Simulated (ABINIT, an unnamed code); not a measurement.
# A GW chain in ABINIT: AgBr (Bromargyrite), part 2 of 2

Aim: the G0W0 gap of AgBr (Bromargyrite) on PBE, step by step.

ABINIT 10.8.3; PBE and many-body steps on it, plane waves. Known limits of the many-body steps: not at the basis limit; d shell near the gap, gap tends to lie low; no spin-orbit coupling; coarse k mesh.

So far. Step 2 (Ground state): The gap is indirect, with the least direct gap 1.87 eV higher. Step 3 (Bands along the symmetry lines): The gap is 0.676 eV, as in the run before at this level.

## 4. Empty states on the mesh, 4×4×4 mesh, 114 bands

Level of this step: DFT, PBE, plane waves, norm-conserving pseudopotentials (ABINIT).

The sums over transitions need many empty states on a uniform mesh; this step solves for them.

run.abi

```
acell 3*1.0 Angstrom
rprim 
  0.000000000000 2.887250000000 2.887250000000
  2.887250000000 0.000000000000 2.887250000000
  2.887250000000 2.887250000000 0.000000000000
ntypat 2
znucl 47 35
natom 2
typat 1 2
xred 
  0.000000000000 0.000000000000 0.000000000000
  0.500000000000 0.500000000000 0.500000000000
pp_dirpath "pseudos"
pseudos "Ag.upf, Br.upf"
ecut 37
ngkpt 4 4 4
nshiftk 1
shiftk 0 0 0
kptopt 1
chksymbreak 0
irdden 1
istwfk *1
nband 114
prtvol 0
optdriver 6
gwr_task "HDIAGO"
paral_kgb 0
occopt 1
indata_prefix "in"
outdata_prefix "out"
tmpdata_prefix "tmp"
```

Command:

```bash
$ OMP_NUM_THREADS=1 mpirun -n 8 abinit run.abi > log
```

Numbers of over 12 decimals in the logs are rounded to 6 here.

The program printed:

```text
[banner, memory and clock lines left out]
.Version 10.8.3 of ABINIT. v10.8.2 released Aug 2026.

 Symmetries : space group Fm -3 m (#225); Bravais cF (face-center cubic)
[... echo of the input left out ...]
== DATASET  1 ==================================================================
-   mpi_nproc: 8, omp_nthreads: 1 (-1 if OMP is not activated)

--- !DatasetInfo
iteration_state: {dtset: 1, }
dimensions: {natom: 2, nkpt: 8, mband: 114, nsppol: 1, nspinor: 1, nspden: 1, mpw: 3512, }
cutoff_energies: {ecut:  37.0, pawecutdg:  -1.0, }
electrons: {nelect:   2.60000000E+01, charge:   0.00000000E+00, occopt:   1.00000000E+00, tsmear:   1.00000000E-02, }

.Using double precision arithmetic; gwpc =  8

- Reading GS density from: in_DEN

--- Pseudopotential description ------------------------------------------------
- Ag Generated using ONCVPSP code by D. R. Hamann
- 47.00000  19.00000  171031                  znucl, zion, pspdat
12 -101130 2 -1 1538                          pspcod,pspxc,lmax,lloc,mmax
     nproj     2     2     2
  pspatm : epsatm=   27.55768671
         --- l  ekb(1:nproj) -->
             0    9.557566   -0.414742
             1    3.443234   -0.133519
             2   -1.597169   -0.391124
 pspatm: atomic psp has been read  and splines computed

- Br Generated using ONCVPSP code by D. R. Hamann
- 35.00000   7.00000  171031                  znucl, zion, pspdat
12 -101130 2 -1 1098                          pspcod,pspxc,lmax,lloc,mmax
     nproj     2     2     2
  pspatm : epsatm=   11.64859065
         --- l  ekb(1:nproj) -->
             0    8.455549    0.878460
             1    5.292495    0.880691
             2    2.589748    0.385882
 pspatm: atomic psp has been read  and splines computed

   1.01936321E+03                                ecore*ucvol(ha*bohr**3)

 Total charge density [el/Bohr^3]
)     Maximum=    2.1427E+00  at reduced coord.    0.0667    0.9111    0.9778
)     Minimum=    2.0579E-03  at reduced coord.    0.5111    0.4889    0.4889
   Integrated=    2.6000E+01

 === KS gaps after direct diagonalization ===
 Indirect band gap semiconductor
 Fundamental gap:     0.676 (eV)
   VBM:     4.662 (eV) at k: [ 5.0000E-01,  0.0000E+00,  0.0000E+00]
   CBM:     5.338 (eV) at k: [ 0.0000E+00,  0.0000E+00,  0.0000E+00]
 Direct gap:         2.544 (eV) at k: [ 0.0000E+00,  0.0000E+00,  0.0000E+00]

== END DATASET(S) ==============================================================

 -outvars: echo values of variables after computation  --------
           etotal      0.0000000000E+00
            nband         114
             nkpt           8
          spgroup         225
 [... the other variables as echoed above ...]

 Calculation completed.
```

Numbers from this step:

```
gap                                                           : 0.6764 eV
k of the valence top                                          : 0.5, 0, 0
k of the conduction bottom                                    : 0, 0, 0
least direct gap                                              : 2.544 eV
k points computed                                             : 8
lowest point of the top converged band, above the valence top : 80.8682 eV
```

On this mesh the gap is 0.676 eV.

## 5. Screening, 4×4×4 mesh, 106 bands, screening to 149.7 eV

The RPA dielectric matrix is built and inverted for each q.

This step: RPA screening on PBE, plane waves, norm-conserving pseudopotentials.

run.abi, as its differences from that of step 4:

```diff
@@ -20,10 +20,11 @@
 chksymbreak 0
-irdden 1
 istwfk *1
-nband 114
-prtvol 0
-optdriver 6
-gwr_task "HDIAGO"
-paral_kgb 0
 occopt 1
+irdwfk 1
+optdriver 3
+nband 106
+ecuteps 5.5
+inclvkb 2
+awtr 1
+symchi 1
 indata_prefix "in"
```

The program printed:

```text
.Version 10.8.3 of ABINIT. v10.8.2 released Aug 2026.

 Symmetries : space group Fm -3 m (#225); Bravais cF (face-center cubic)
[... echo of the input left out ...]
== DATASET  1 ==================================================================
-   mpi_nproc: 8, omp_nthreads: 1 (-1 if OMP is not activated)

--- !DatasetInfo
iteration_state: {dtset: 1, }
dimensions: {natom: 2, nkpt: 8, mband: 106, nsppol: 1, nspinor: 1, nspden: 1, mpw: 3512, }
cutoff_energies: {ecut:  37.0, pawecutdg:  -1.0, }
electrons: {nelect:   2.60000000E+01, charge:   0.00000000E+00, occopt:   1.00000000E+00, tsmear:   1.00000000E-02, }

 SCREENING: Calculation of the susceptibility and dielectric matrices

 Based on a program developped by R.W. Godby, V. Olevano, G. Onida, and L. Reining.
 Incorporated in ABINIT by V. Olevano, G.-M. Rignanese, and M. Torrent.
.Using double precision arithmetic ; gwpc =  8

[... cell and pseudopotentials left out ...]
--------------------------------------------------------------------------------

 ==== K-mesh for the wavefunctions ====
 Number of points in the irreducible wedge :     8
[... list of points left out ...]
 Together with 48 symmetry operations and time-reversal symmetry
 yields    64 points in the full Brillouin Zone.

 ==== Q-mesh for the screening function ====
 Number of points in the irreducible wedge :     8
[... list of points left out ...]
 Together with 48 symmetry operations and time-reversal symmetry
 yields    64 points in the full Brillouin Zone.

 setmesh: FFT mesh size selected  =    30x   30x   30
          total number of points  =        27000

 vcoul_init : cutoff-mode = AUXILIARY_FUNCTION
 q-points for optical limit:   1
     1)      0.000010    0.000020    0.000030

- screening: taking advantage of time-reversal symmetry
- Maximum band index for partially occupied states nbvw = 13
- Remaining bands to be divided among processors   nbcw = 93
- Number of bands treated by each node ~11

 Number of electrons calculated from density =   26.0000; Expected =   26.0000
 average of density, n =  0.080038
 r_s =    1.4395
 omega_plasma =   27.2899 [eV]

 calculating chi0 at frequencies [eV] :
  1    0.000000E+00    0.000000E+00
  2    0.000000E+00    2.728993E+01

--------------------------------------------------------------------------------
  q-point number  1        q = ( 0.000000, 0.000000, 0.000000) [r.l.u.]
--------------------------------------------------------------------------------
[... chi0 elements left out ...]
 For q-point:  0.000010 0.000020 0.000030
  dielectric constant =   6.7296
  dielectric constant without local fields =   7.2694

  Average fulfillment of the sum rule on Im[epsilon] for q-point    1 :     67.55  [%]
[... wings left out ...]
  q-point number  2        q = ( 0.250000, 0.000000, 0.000000) [r.l.u.]
--------------------------------------------------------------------------------
[... chi0 elements left out ...]
  Average fulfillment of the sum rule on Im[epsilon] for q-point    2 :     80.49  [%]

 [... 6 further q-points ...]
```

Numbers from this step:

| Item | Value |
| --- | --- |
| ε∞ with local fields, on this mesh, along the program's q direction | 6.730 |
| the same without local fields | 7.269 |
| plasma frequency | 27.29 eV |
| plane waves in the screening matrix | 181 |

Local fields lower ε∞ by 7 %. On a Γ-centred mesh this coarse the value itself is usually too large, while a short band sum pulls it down.

## 6. Self-energy, 4×4×4 mesh, 106 bands, screening to 149.7 eV

The self-energy is evaluated for the states that the input lists, and the levels follow from it, in one-shot runs by the linearised quasiparticle equation.

This step: G0W0 on PBE, plane waves, norm-conserving pseudopotentials.

run.abi, as its differences from that of step 5:

```diff
@@ -23,8 +23,17 @@
 irdwfk 1
-optdriver 3
+optdriver 4
 nband 106
+gwcalctyp 0
+ecutsigx 37
+symsigma 1
+nkptgw 2
+kptgw 
+  0.5000000000 0.0000000000 0.0000000000
+  0.0000000000 0.0000000000 0.0000000000
+bdgw 
+  12 15
+  11 17
 ecuteps 5.5
-inclvkb 2
-awtr 1
-symchi 1
+irdscr 1
+ppmodel 1
 indata_prefix "in"
```

The program printed:

```text
.Version 10.8.3 of ABINIT. v10.8.2 released Aug 2026.

 Symmetries : space group Fm -3 m (#225); Bravais cF (face-center cubic)
[... echo of the input left out ...]
== DATASET  1 ==================================================================
-   mpi_nproc: 8, omp_nthreads: 1 (-1 if OMP is not activated)

--- !DatasetInfo
iteration_state: {dtset: 1, }
dimensions: {natom: 2, nkpt: 8, mband: 106, nsppol: 1, nspinor: 1, nspden: 1, mpw: 3512, }
cutoff_energies: {ecut:  37.0, pawecutdg:  -1.0, }
electrons: {nelect:   2.60000000E+01, charge:   0.00000000E+00, occopt:   1.00000000E+00, tsmear:   1.00000000E-02, }

 SIGMA: Calculation of the GW corrections

 Based on a program developped by R.W. Godby, V. Olevano, G. Onida, and L. Reining.
 Incorporated in ABINIT by V. Olevano, G.-M. Rignanese, and M. Torrent.
.Using double precision arithmetic ; gwpc =  8

[... cell and pseudopotentials left out ...]
--------------------------------------------------------------------------------

 ==== K-mesh for the wavefunctions ====
 Number of points in the irreducible wedge :     8
[... list of points left out ...]
 Together with 48 symmetry operations and time-reversal symmetry
 yields    64 points in the full Brillouin Zone.

 ==== Q-mesh for screening function ====
 Number of points in the irreducible wedge :     8
[... list of points left out ...]
 Together with 48 symmetry operations and time-reversal symmetry
 yields    64 points in the full Brillouin Zone.

 vcoul_init : cutoff-mode = AUXILIARY_FUNCTION
 q-points for optical limit:   1
     1)      0.000010    0.000020    0.000030
 setmesh: FFT mesh size selected  =    45x   45x   45
          total number of points  =        91125

 Number of electrons calculated from density =   26.0000; Expected =   26.0000
 average of density, n =  0.080038
 r_s =    1.4395
 omega_plasma =   27.2899 [eV]

 === KS Band Gaps ===
  >>>> For spin  1
   Minimum direct gap =   2.5442 [eV], located at k-point      :   0.0000  0.0000  0.0000
   Fundamental gap    =   0.6764 [eV], Top of valence bands at :   0.5000  0.0000  0.0000
                                       Bottom of conduction at :   0.0000  0.0000  0.0000
 SIGMA fundamental parameters:
 PLASMON POLE MODEL  1
 number of plane-waves for SigmaX                 3479
 number of plane-waves for SigmaC and W            181
 number of plane-waves for wavefunctions          3479
 number of bands                                   106
 number of independent spin polarizations            1
 number of spinorial components                      1
 number of k-points in IBZ                           8
 number of q-points in IBZ                           8
 number of symmetry operations                      48
 number of k-points in BZ                           64
 number of q-points in BZ                           64
 number of frequencies for dSigma/dE                 9
 frequency step for dSigma/dE [eV]                0.25
 number of omega for Sigma on real axis              0
 max omega for Sigma on real axis  [eV]           0.00
 zcut for avoiding poles [eV]                     0.10

 EPSILON^-1 parameters (SCR file):
 dimension of the eps^-1 matrix on file            181
 dimension of the eps^-1 matrix used               181
 number of plane-waves for wavefunctions          3479
 number of bands                                   106
 number of q-points in IBZ                           8
 number of frequencies                               2
 number of real frequencies                          1
 number of imag frequencies                          1

 matrix elements of self-energy operator (all in [eV])

 Perturbative Calculation

--- !SelfEnergy_ee
iteration_state: {dtset: 1, }
kpoint     : [   0.500,    0.000,    0.000, ]
spin       : 1
KS_gap     :    3.789
QP_gap     :    4.536
Delta_QP_KS:    0.746
data: !SigmaeeData |
     Band     E0 <VxcDFT>   SigX SigC(E0)      Z dSigC/dE  Sig(E)    E-E0       E
       12   4.662 -19.756 -24.013   3.485   0.798  -0.254 -20.372  -0.616   4.046
       13   4.662 -19.756 -24.013   3.485   0.798  -0.254 -20.372  -0.616   4.046
       14   8.451  -8.729  -4.696  -3.876   0.832  -0.202  -8.599   0.130   8.582
       15  11.151 -13.263  -7.266  -4.968   0.799  -0.252 -12.441   0.822  11.973

--- !SelfEnergy_ee
iteration_state: {dtset: 1, }
kpoint     : [   0.000,    0.000,    0.000, ]
spin       : 1
KS_gap     :    2.544
QP_gap     :    3.659
Delta_QP_KS:    1.115
data: !SigmaeeData |
     Band     E0 <VxcDFT>   SigX SigC(E0)      Z dSigC/dE  Sig(E)    E-E0       E
       11   2.794 -13.189 -16.662   2.462   0.797  -0.254 -13.995  -0.806   1.988
       12   2.794 -13.189 -16.662   2.462   0.797  -0.254 -13.995  -0.806   1.988
       13   2.794 -13.189 -16.662   2.462   0.797  -0.254 -13.995  -0.806   1.988
       14   5.338 -10.519  -6.429  -3.715   0.826  -0.211 -10.210   0.309   5.648
       15  14.594 -11.297  -6.448  -4.277   0.819  -0.221 -10.828   0.469  15.063
       16  14.594 -11.297  -6.448  -4.277   0.819  -0.221 -10.828   0.469  15.063
       17  14.594 -11.297  -6.448  -4.277   0.819  -0.221 -10.828   0.469  15.063

== END DATASET(S) ==============================================================
================================================================================

 -outvars: echo values of variables after computation  --------
           etotal      0.0000000000E+00
            nband         106
             nkpt           8
          spgroup         225
 [... the other variables as echoed above ...]

 Calculation completed.
```

This step gave:

```yaml
g0w0_gap_on_the_points_computed: 1.602 eV
starting_gap_on_the_mesh: 0.6764 eV
k_of_the_valence_top: 0.5, 0, 0
k_of_the_conduction_bottom: 0, 0, 0
z_at_the_valence_top: 0.798
z_at_the_conduction_bottom: 0.826
least_direct_g0w0_gap_on_the_computed_points: 3.660 eV
```

The gap on the mesh goes from 0.68 eV to 1.60 eV, a correction of +0.93 eV.

Limits: finite bands, cutoff and mesh; d shell near the gap, gap tends to lie low; no spin-orbit coupling; coarse k mesh. v1 is the top filled band, c1 the lowest empty one. Levels before and after the correction, in eV, zero at the valence-band top of each column:

```
           conduction bottom  valence top
Kohn-Sham               0.68         0.00
     G0W0               1.60         0.00
```

```
                     level  energy (eV)
Kohn-Sham  (0.5 0 0) v2-v1        0.000
Kohn-Sham     (0.5 0 0) c1        3.789
Kohn-Sham     (0.5 0 0) c2        6.489
Kohn-Sham          Γ v3-v1       -1.868
Kohn-Sham             Γ c1        0.676
Kohn-Sham          Γ c2-c4        9.932
     G0W0  (0.5 0 0) v2-v1        0.000
     G0W0     (0.5 0 0) c1        4.536
     G0W0     (0.5 0 0) c2        7.927
     G0W0          Γ v3-v1       -2.058
     G0W0             Γ c1        1.602
     G0W0          Γ c2-c4       11.017
```

## 8. What came out

```json
{"PBE gap": "0.68 eV, indirect", "G0W0 gap on the mesh": "1.60 eV", "GW settings": "4×4×4 mesh, 106 bands, screening to 149.7 eV, Godby-Needs plasmon pole", "known limits": "not at the basis limit; d shell near the gap, gap tends to lie low; no spin-orbit coupling; coarse k mesh"}
```

In words: G0W0 moves the gap on the mesh from 0.68 eV to 1.60 eV (+0.93 eV), with Z of 0.80 and 0.83 at the edges. Local fields lower the RPA ε∞ on this mesh from 7.27 to 6.73; a Γ-centred mesh this coarse tends to raise both, most where the direct gap is narrow, while a short band sum lowers them. Only 2 of the mesh's irreducible points were corrected, so a valley elsewhere could overtake. The dearest step here is «empty states on the mesh». Bands and cutoff are finite, so the gap is not at the basis limit. The miss can reach some tenths of an eV and take either sign; the mesh is an error of its own. In the G0W0 run levels were corrected at 2 k points alone, so a gap called «on the mesh» is the least over those, and an edge elsewhere would be missed. The 4×4×4 mesh is coarse for this cell, which bears on the long-range parts of exchange and screening. A d shell, filled or nearly so, lies near the gap. One-shot GW converges very slowly in bands there, not always from below, and on a semilocal start the gap tends to come out low; starts rich in exact exchange can overshoot instead. The many-body steps are scalar-relativistic: spin-orbit coupling is not in them.

[Paths, hosts, dates, memory and timing lines, banners, echoed tables and standing remarks are left out of the program output.]

[Logs are printed without paths, hosts, clocks, repeated set-up lines and the standing remarks that a program may print on its own settings, such as how far it seeks lower states.]

[Runs of the session that timed out or met a known fault of the program may be left out.]

[Hosts, paths, dates, database ids (printed as entryN), source tags and the programs' standing remarks are cut or masked in the printed files.]

[G0W0 gaps are taken among the corrected bands and points alone; a level outside them can change the order at an edge.]

[Where the unnamed code stands beside ABINIT at settings called matched, ABINIT's density can come from a denser mesh and the files from another edition; pairs whose starting gaps differed by over 0.03 eV were left out, so agreement reads better than it is.]
